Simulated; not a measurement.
## Si_O in Al2O3 (R-3c), charge 0

How does the lattice of Al2O3 (R-3c) respond to Si_O at charge 0, and which states lie at the filling edge? The model is a cell of 80 host atoms with 1 O taken out and 1 Si put in.

Method: plane-wave PAW DFT, PBEsol; relaxation and single points of a defect supercell.

### 1. The starting structure

The cell holds 80 atoms: 32 Al, 47 O and 1 Si. Its edges and angles: a = 10.278 Å, b = 10.278 Å, c = 10.278 Å, α = 55.3°, β = 55.3°, γ = 55.3°. It derives from Al2O3 (space group R-3c). Nearest the centre at fractional (0.625, 0.278, 0.472): Si49 at 0.00 Å, Al2 at 1.86 Å, Al41 at 1.86 Å, Al53 at 1.97 Å, Al54 at 1.97 Å, O16 at 2.53 Å, O80 at 2.53 Å, O58 at 2.62 Å.

Coordinates:

```xyz
80
Lattice="4.7733 2.7559 8.6752 -4.7733 2.7559 8.6752 0.0000 -5.5117 8.6752" Properties=species:S:1:pos:R:3 pbc="T T T"
Al    0.0000    0.0000    8.4317
Al    0.0000    0.0000   11.0876
Al    0.0000    0.0000    1.9253
Al    0.0000    0.0000    4.5811
O     0.9268   -1.3779    5.4220
O     1.6567    0.1137    7.5908
O    -1.6567   -0.1137    5.4220
O     0.7299    1.4916    5.4220
O    -0.7299   -1.4916    7.5908
O    -0.9268    1.3779    7.5908
Al    0.0000   -2.7559   12.7694
Al    0.0000   -2.7559   15.4252
Al    0.0000   -2.7559    6.2629
Al    0.0000   -2.7559    8.9188
O     0.9268   -4.1338    9.7597
O     1.6567   -2.6422   11.9285
O    -1.6567   -2.8696    9.7597
O     0.7299   -1.2642    9.7597
O    -0.7299   -4.2475   11.9285
O    -0.9268   -1.3779   11.9285
Al   -2.3867    1.3779   12.7694
Al   -2.3867    1.3779   15.4252
Al   -2.3867    1.3779    6.2629
Al   -2.3867    1.3779    8.9188
O    -1.4598    0.0000    9.7597
O    -0.7299    1.4916   11.9285
O    -4.0434    1.2642    9.7597
O    -1.6567    2.8696    9.7597
O    -3.1166   -0.1137   11.9285
O    -3.3135    2.7559   11.9285
Al   -2.3867   -1.3779   17.1070
Al   -2.3867   -1.3779   19.7628
Al   -2.3867   -1.3779   10.6005
Al   -2.3867   -1.3779   13.2564
O    -1.4598   -2.7559   14.0973
O    -0.7299   -1.2642   16.2661
O    -4.0434   -1.4916   14.0973
O    -1.6567    0.1137   14.0973
O    -3.1166   -2.8696   16.2661
O    -3.3135    0.0000   16.2661
Al    2.3867    1.3779   12.7694
Al    2.3867    1.3779   15.4252
Al    2.3867    1.3779    6.2629
Al    2.3867    1.3779    8.9188
O     3.3135    0.0000    9.7597
O     4.0434    1.4916   11.9285
O     0.7299    1.2642    9.7597
O     3.1166    2.8696    9.7597
Si    1.6567   -0.1137   11.9285
O     1.4598    2.7559   11.9285
Al    2.3867   -1.3779   17.1070
Al    2.3867   -1.3779   19.7628
Al    2.3867   -1.3779   10.6005
Al    2.3867   -1.3779   13.2564
O     3.3135   -2.7559   14.0973
O     4.0434   -1.2642   16.2661
O     0.7299   -1.4916   14.0973
O     3.1166    0.1137   14.0973
O     1.6567   -2.8696   16.2661
O     1.4598    0.0000   16.2661
Al    0.0000    2.7559   17.1070
Al    0.0000    2.7559   19.7628
Al    0.0000    2.7559   10.6005
Al    0.0000    2.7559   13.2564
O     0.9268    1.3779   14.0973
O     1.6567    2.8696   16.2661
O    -1.6567    2.6422   14.0973
O     0.7299    4.2475   14.0973
O    -0.7299    1.2642   16.2661
O    -0.9268    4.1338   16.2661
Al    0.0000    0.0000   21.4446
Al    0.0000    0.0000   24.1004
Al    0.0000    0.0000   14.9382
Al    0.0000    0.0000   17.5940
O     0.9268   -1.3779   18.4349
O     1.6567    0.1137   20.6037
O    -1.6567   -0.1137   18.4349
O     0.7299    1.4916   18.4349
O    -0.7299   -1.4916   20.6037
O    -0.9268    1.3779   20.6037
```

Screening for the image-charge correction: ε∞ = (3.29, 3.29, 3.26), ε0 = (9.66, 9.66, 11.75), from a response run on this crystal (DFPT, PBEsol) at that run's own cell.

The cell's shortest repeat is 9.5 Å.

### 2. Geometry, PBEsol

Random displacements of about 0.05 Å break the site symmetry at the start, so that the relaxation can reach a distorted minimum if there is one. Forces are taken at one point at (¼, ¼, ¼).

q0.relax/input.yaml

```yaml
crystal:
  lattice:
    - [2.38665266, 1.37793456, 4.33762254]
    - [-2.38665266, 1.37793456, 4.33762254]
    - [0.0, -2.75586912, 4.33762254]
  atoms:
    - { symbol: Al, position: [0.6479532, 0.6479532, 0.6479532] }
    - { symbol: Al, position: [0.8520468, 0.8520468, 0.8520468] }
    - { symbol: Al, position: [0.1479532, 0.1479532, 0.1479532] }
    - { symbol: Al, position: [0.3520468, 0.3520468, 0.3520468] }
    - { symbol: O, position: [0.44416831, 0.05583169, 0.75] }
    - { symbol: O, position: [0.94416831, 0.25, 0.55583169] }
    - { symbol: O, position: [0.05583169, 0.75, 0.44416831] }
    - { symbol: O, position: [0.75, 0.44416831, 0.05583169] }
    - { symbol: O, position: [0.25, 0.55583169, 0.94416831] }
    - { symbol: O, position: [0.55583169, 0.94416831, 0.25] }
  supercell: [2, 2, 2]
  defects: [{ substitution: { at: 48, symbol: Si } }]
basis:
  ecutwfc: 420
  xc_grid: 2
hamiltonian:
  xc: pbesol
  pseudopotentials: { kind: paw, paw: { folder: soft_1 }, xc_functional: pbe }
kpoints:
  mp_grid: { grid: [1, 1, 1], shift: [0.25, 0.25, 0.25] }
scf:
  occupations: { method: fixed }
  max_iter: 80
output:
  forces: true
  charged_corrections: { epsilon: [3.29, 3.29, 3.26], static_epsilon: [9.66, 9.66, 11.75] }
relax:
  f_tol: 0.02
  max_steps: 80
  random_displacement: { amplitude: 0.05, seed: 8099 }
checkpoint:
  write: "../q0.relax.run"
  compress: false
  write_wavefunctions: true
  write_every: 100000
```

Launch:

```
dft run input.yaml --threads 4 --pin off --max-ram 7536MiB --backend cpu --events-out ev --progress --plain --runs-dir out
```

Numbers of over 12 decimals in the logs are rounded to 6 here.

Output:

```text
[... repeated set-up lines and file paths are left out, and long positions are rounded to six places ...]
Engine: dft, x86_64-unknown-linux-gnu
Pseudopotentials: kind: paw
Pseudopotential: Al, paw, valence charge 3, recommended cutoff 420 eV (normal), soft_1/Al.paw
Pseudopotential: O, paw, valence charge 6, recommended cutoff 420 eV (normal), soft_1/O.paw
Pseudopotential: Si, paw, valence charge 4, recommended cutoff 420 eV (normal), soft_1/Si.paw
Functional definition: PBEsol
  exchange = pbesol_x
  correlation = pbesol_c
Crystal: 80 atoms, lattice volume = 684.717 Å³
Basis set: ecut = 420 eV, 13355 PW (Γ), exchange–correlation on 144×144×144 points (8 copies of the dense FFT grid, shifted against one another)
Bands: 271, of which v1, the nominal top of the filled ones, is band 191 counted from 1 (190 counted from 0)
Symmetry: 1 space group operations
k-points: 1
Non-local potential: Al, projectors of the file, l = 0: 2, l = 1: 2, l = 2: 1
Non-local potential: O, projectors of the file, l = 0: 2, l = 1: 2, l = 2: 1
Non-local potential: Si, projectors of the file, l = 0: 2, l = 1: 2, l = 2: 1
PAW form: soft (Blöchl's): semilocal exchange-correlation on the pseudo side does not see the compensation charge
PAW frozen core: Al, regenerated for the run's functional, and the local potential with it (the file was generated under x = pbe(κ = 0.804, μ = 0.219515), c = pbe(β = 0.066725))
PAW frozen core: O, regenerated for the run's functional, and the local potential with it (the file was generated under x = pbe(κ = 0.804, μ = 0.219515), c = pbe(β = 0.066725))
PAW frozen core: Si, regenerated for the run's functional, and the local potential with it (the file was generated under x = pbe(κ = 0.804, μ = 0.219515), c = pbe(β = 0.066725))
PAW one-centre angular grid: Al, 110 points (default); XC on 64 Gauss nodes
PAW one-centre angular grid: O, 110 points (default); XC on 64 Gauss nodes
PAW one-centre angular grid: Si, 110 points (default); XC on 64 Gauss nodes
Initial density: superposition of atomic densities (chi_scale 0.1, normalization cell, long waves kept (reshape's long-wave potential 0.43 eV rms))
Initial wavefunctions: pseudopotential atomic-orbital guess
Functional: x = pbesol(κ = 0.804, μ = 0.123457), c = pbesol(β = 0.046)
SCF iter   1: F=—  HF=-43901.352222 eV  |F-HF|=—  |Δ(HF+E_count)|=         —  Δρ=1.14e-1  dr2=9.64e1  ethr=3.10e-3  ⟨swp⟩=6.0  Hψ=847  notcnv=0  defer=77
preconditioner: auto → Resta (q_TF=auto, 2.475 Å⁻¹)  ε∞=3.4  [insulator: Δε(μ)=0.655 eV  Ē_g=17.909 eV  n_scr=174 (ndim 8)  ℏωp=27.7 eV  f_vac=0.000  ε∞_Penn≈3.4]
SCF iter   2: F=—  HF=-43875.117279 eV  |F-HF|=—  |Δ(HF+E_count)|=    2.62e1  Δρ=4.22e-2  dr2=1.02e1  ethr=3.10e-3  ⟨swp⟩=3.0  Hψ=483  notcnv=0  defer=77
SCF iter   3: F=—  HF=-43872.442988 eV  |F-HF|=—  |Δ(HF+E_count)|=    2.67e0  Δρ=1.87e-2  dr2=1.84e0  ethr=2.66e-3  ⟨swp⟩=2.0  Hψ=431  notcnv=0  defer=77
SCF iter   4: F=—  HF=-43872.052601 eV  |F-HF|=—  |Δ(HF+E_count)|=   3.90e-1  Δρ=4.05e-3  dr2=7.50e-2  ethr=4.83e-4  ⟨swp⟩=3.0  Hψ=433  notcnv=0  defer=77
SCF iter   5: F=—  HF=-43872.057068 eV  |F-HF|=—  |Δ(HF+E_count)|=   4.47e-3  Δρ=2.47e-3  dr2=3.38e-2  ethr=1.96e-5  ⟨swp⟩=3.0  Hψ=467  notcnv=0  defer=78
SCF iter   6: F=—  HF=-43872.052880 eV  |F-HF|=—  |Δ(HF+E_count)|=   4.19e-3  Δρ=8.89e-4  dr2=5.78e-3  ethr=8.85e-6  ⟨swp⟩=2.0  Hψ=387  notcnv=0  defer=78
SCF iter   7: F=—  HF=-43872.053300 eV  |F-HF|=—  |Δ(HF+E_count)|=   4.19e-4  Δρ=4.48e-4  dr2=1.37e-3  ethr=1.51e-6  ⟨swp⟩=2.0  Hψ=345  notcnv=0  defer=78
SCF iter   8: F=—  HF=-43872.053461 eV  |F-HF|=—  |Δ(HF+E_count)|=   1.61e-4  Δρ=1.59e-4  dr2=1.64e-4  ethr=3.60e-7  ⟨swp⟩=2.0  Hψ=202  notcnv=0  defer=78
SCF iter   9: F=—  HF=-43872.053500 eV  |F-HF|=—  |Δ(HF+E_count)|=   3.95e-5  Δρ=4.06e-5  dr2=1.35e-5  ethr=4.31e-8  ⟨swp⟩=2.0  Hψ=344  notcnv=0  defer=78
SCF iter  10: F=-43872.053505 eV  HF=-43872.053506 eV  |F-HF|=2.61e-7  |Δ(HF+E_count)|=   5.59e-6  Δρ=1.67e-5  dr2=1.69e-6  ethr=2.62e-9  ⟨swp⟩=3.0  Hψ=657  notcnv=0
SCF 1 converged in 10 iterations: F = -43872.053505 eV  dr2 = 1.69e-6
  greatest PAW one-centre occupation: 0.860 electrons in one spin orbital (limit 2), on the O atom at site 79 (counted from 0), in its partial waves of l = 0
relax step   1: F+E_penalty+E_count = -43872.05350535 eV  Δ(F+E_penalty+E_count) = +0.000e0 eV  max|allowed force component| = 1.015e1 eV/Å  Δτ_max = 0.0000 Å  (10 SCF iters, dr2 threshold 1.00e-5 eV, accepted)
[... the SCF cycles and remarks between the steps are left out from here to the last step ...]
relax step   2: F+E_penalty+E_count = -43877.78491127 eV  Δ(F+E_penalty+E_count) = -5.731e0 eV  max|allowed force component| = 3.232e0 eV/Å  Δτ_max = 0.1990 Å  (6 SCF iters, dr2 threshold 1.00e-4 eV, accepted)
relax step   3: F+E_penalty+E_count = -43879.79280386 eV  Δ(F+E_penalty+E_count) = -2.008e0 eV  max|allowed force component| = 7.838e-1 eV/Å  Δτ_max = 0.2000 Å  (6 SCF iters, dr2 threshold 1.00e-4 eV, accepted)
relax step   4: F+E_penalty+E_count = -43879.77475281 eV  Δ(F+E_penalty+E_count) = +1.805e-2 eV  max|allowed force component| = 1.459e0 eV/Å  Δτ_max = 0.2000 Å  (6 SCF iters, dr2 threshold 3.84e-5 eV, rejected (line search))
relax step   5: F+E_penalty+E_count = -43879.96149362 eV  Δ(F+E_penalty+E_count) = -1.687e-1 eV  max|allowed force component| = 3.839e-1 eV/Å  Δτ_max = 0.1000 Å  (9 SCF iters, accepted)
relax step   6: F+E_penalty+E_count = -43880.00630005 eV  Δ(F+E_penalty+E_count) = -4.481e-2 eV  max|allowed force component| = 2.488e-1 eV/Å  Δτ_max = 0.0830 Å  (6 SCF iters, dr2 threshold 9.21e-6 eV, accepted)
relax step   7: F+E_penalty+E_count = -43880.02119146 eV  Δ(F+E_penalty+E_count) = -1.489e-2 eV  max|allowed force component| = 3.976e-2 eV/Å  Δτ_max = 0.0341 Å  (5 SCF iters, dr2 threshold 1.48e-5 eV, accepted)
relax step   8: F+E_penalty+E_count = -43880.02144355 eV  Δ(F+E_penalty+E_count) = -2.521e-4 eV  max|allowed force component| = 2.999e-2 eV/Å  Δτ_max = 0.0353 Å  (7 SCF iters, accepted)
SCF iter   1: F=—  HF=-43880.021961 eV  |F-HF|=—  |Δ(HF+E_count)|=         —  Δρ=5.05e-4  dr2=2.31e-3  ethr=5.51e-6  ⟨swp⟩=5.0  Hψ=519  notcnv=0  defer=78
SCF iter   2: F=—  HF=-43880.021436 eV  |F-HF|=—  |Δ(HF+E_count)|=   5.26e-4  Δρ=2.15e-4  dr2=2.94e-4  ethr=6.03e-7  ⟨swp⟩=2.0  Hψ=283  notcnv=0  defer=78
SCF iter   3: F=—  HF=-43880.021345 eV  |F-HF|=—  |Δ(HF+E_count)|=   9.12e-5  Δρ=7.46e-5  dr2=3.17e-5  ethr=7.71e-8  ⟨swp⟩=2.0  Hψ=341  notcnv=0  defer=77
SCF iter   4: F=—  HF=-43880.021810 eV  |F-HF|=—  |Δ(HF+E_count)|=   4.65e-4  Δρ=3.12e-5  dr2=4.96e-6  ethr=8.30e-9  ⟨swp⟩=2.0  Hψ=348  notcnv=0  defer=75
SCF iter   5: F=—  HF=-43880.021809 eV  |F-HF|=—  |Δ(HF+E_count)|=   1.00e-6  Δρ=5.29e-6  dr2=1.69e-7  ethr=1.30e-9  ⟨swp⟩=2.0  Hψ=366  notcnv=0  defer=75
SCF iter   6: F=-43880.021809 eV  HF=-43880.021809 eV  |F-HF|=2.22e-8  |Δ(HF+E_count)|=   1.34e-8  Δρ=2.56e-6  dr2=3.41e-8  ethr=2.62e-11  ⟨swp⟩=4.0  Hψ=699  notcnv=0
SCF 9 converged in 6 iterations: F = -43880.021809 eV  dr2 = 3.41e-8
relax step   9: F+E_penalty+E_count = -43880.02180894 eV  Δ(F+E_penalty+E_count) = -3.654e-4 eV  max|allowed force component| = 9.147e-3 eV/Å  Δτ_max = 0.0162 Å  (6 SCF iters, accepted)
NSCF: frozen V_eff on 1 k-points
the band table was solved once a step of the walk had ended and its energy, with any forces and stress, was formed, with the checks that follow a solve (1402 applications of the Hamiltonian). They found nothing against the state; [...]
SCF converged after 6 iterations
Free energy (F): -43880.021809 eV
Harris-Foulkes:  -43880.021809 eV  (|F-HF|=2.22e-8)
Internal energy: -43880.021809 eV  (E = F + TS)
E sigma→0 (E₀):  -43880.021809 eV
Fermi energy:    10.939845 eV
--- Per-component energies (eV) ---
  E_band       = 519.043621
  E_kinetic    = 8990.095148
  E_local      = -15582.226082  (includes V_loc(G=0)·N_el)
  E_nonlocal   = 2810.632587
  E_hartree    = 5935.620943
  E_xc         = -4673.810178
  E_vxc        = -5381.896104  (∫ρ·V_xc dr)
  E_paw        = -22524.444244  (= ΣΔE_a)
  E_vpaw       = -2188.841174  (= ΣTr[D̂ρ^β])
  E_aug_tail   = 0.037293  (compensation charges beyond the density's cutoff)
  E_ewald      = -18838.229818
  E_core_change = 2.302543  (= ΣΔE_core)
  E_smearing   = -0.000000  (= −TS)
  E_closure    = -0.000000  (closes the sum)
  Σ components = -43880.021809   (vs F -43880.021809, Δ=0.00e0)
--- Forces (eV/Å), atoms counted from 1 ---
  atom   1  Al    -0.00177040    -0.00324142     0.00158356
  atom   2  Al    -0.00094733     0.00364071     0.00192385
  [... 13 atoms left out ...]
  atom  16  O      0.00066602    -0.00184628    -0.00070143
  [... 1 atom left out ...]
  atom  18  O     -0.00149190    -0.00139274    -0.00214517
  [... 22 atoms left out ...]
  atom  41  Al    -0.00584508    -0.00117730     0.00914730
  [... 3 atoms left out ...]
  atom  45  O      0.00477651     0.00164553    -0.00223306
  [... 3 atoms left out ...]
  atom  49  Si    -0.00404166     0.00251004    -0.00081483
  [... 3 atoms left out ...]
  atom  53  Al    -0.00817297     0.00396310    -0.00107430
  atom  54  Al    -0.00417986    -0.00192725     0.00155642
  [... 3 atoms left out ...]
  atom  58  O      0.00017250     0.00075673     0.00317102
  [... 21 atoms left out ...]
  atom  80  O      0.00221120    -0.00313157     0.00212199
  max |Σ_I F_I| component: 1.45e-5 eV/Å
--- Band table (eV) ---
  k-point 0: bands = ["-11.4970", "-10.9883", "-10.6131", "-10.5857", [... 263 left out ...] "20.5420", "20.5604", "20.6466", "20.7167"]
--- Relaxed structure (9 steps of the walk, 8 accepted, 0 SCFs on fresh bases) ---
  F+E_penalty+E_count = -43880.02180894 eV   max|allowed force component| = 9.147e-3 eV/Å
  atoms:
    - { symbol: Al, position: [0.322051, 0.319283, 0.325705] }
    - { symbol: Al, position: [0.385256, 0.462167, 0.417828] }
    [... 13 atoms left out ...]
    - { symbol: O, position: [0.462579, 0.112294, 0.796057] }
    [... 1 atom left out ...]
    - { symbol: O, position: [0.361694, 0.218880, 0.531325] }
    [... 22 atoms left out ...]
    - { symbol: Al, position: [0.864391, 0.332183, 0.287011] }
    [... 3 atoms left out ...]
    - { symbol: O, position: [0.714343, 0.043410, 0.382276] }
    [... 3 atoms left out ...]
    - { symbol: Si, position: [0.624423, 0.302213, 0.449691] }
    [... 3 atoms left out ...]
    - { symbol: Al, position: [0.550583, 0.069820, 0.597628] }
    - { symbol: Al, position: [0.699621, 0.152105, 0.680670] }
    [... 3 atoms left out ...]
    - { symbol: O, position: [0.888008, 0.218548, 0.531741] }
    [... 21 atoms left out ...]
    - { symbol: O, position: [0.786772, 0.954160, 0.637888] }
```

Elapsed: 31 s, on 4 threads of Intel Xeon Gold 6455B (Sapphire Rapids), shared host; peak memory 1.4 GiB; 1.9 min of CPU time.

Relaxation path:

| step | energy less that of the first step (eV) | largest force component (eV/Å) |
| --- | --- | --- |
| 1 | 0.0000 | 10.1477 |
| 2 | -5.7314 | 3.2318 |
| 3 | -7.7393 | 0.7838 |
| 4 | -7.7212 | 1.4588 |
| 5 | -7.9080 | 0.3839 |
| 6 | -7.9528 | 0.2488 |
| 7 | -7.9677 | 0.0398 |
| 8 | -7.9679 | 0.0300 |
| 9 | -7.9683 | 0.0091 |

Relaxation step 4 was tried and not accepted.

The atoms that moved most (Å, from the sites as typed, ahead of the random displacement, the mean shift of all atoms taken out):

| atom | dx | dy | dz | length |
| --- | --- | --- | --- | --- |
| Al41 | 0.155 | 0.339 | 0.102 | 0.386 |
| Al2 | -0.365 | 0.033 | -0.110 | 0.383 |
| Al54 | 0.228 | -0.026 | 0.038 | 0.233 |
| Al53 | -0.090 | -0.205 | -0.033 | 0.227 |
| Si49 | -0.117 | 0.190 | 0.012 | 0.223 |
| O57 | 0.070 | 0.088 | -0.132 | 0.174 |
| O45 | -0.109 | -0.018 | 0.131 | 0.172 |
| O50 | -0.012 | 0.159 | 0.044 | 0.166 |

The largest force component ends at 0.0091 eV/Å, within the tolerance of 0.02 eV/Å. The energy fell by 7.97 eV, counted from the randomly displaced start.

Neighbours of Si49 at the end:

| atom | distance (Å) |
| --- | --- |
| Al2 | 2.135 |
| Al41 | 2.136 |
| Al54 | 2.276 |
| Al53 | 2.283 |
| O57 | 2.614 |
| O45 | 2.642 |
| O65 | 2.705 |
| O47 | 2.723 |

(Part 1 of 2 ends here.)

[Logs are printed without paths, hosts, clocks, repeated set-up lines and the standing remarks that a program may print on its own settings, such as how far it seeks lower states.]

[Hosts, paths, dates, database ids (printed as entryN), source tags and the programs' standing remarks are cut or masked in the printed files.]

[A defect's name tells the site on which it was built; relaxed atoms can leave that site.]

[For some hosts the program warned that the k-mesh of the response run may be too coarse for force constants and the static dielectric constant; such warnings are not shown here.]
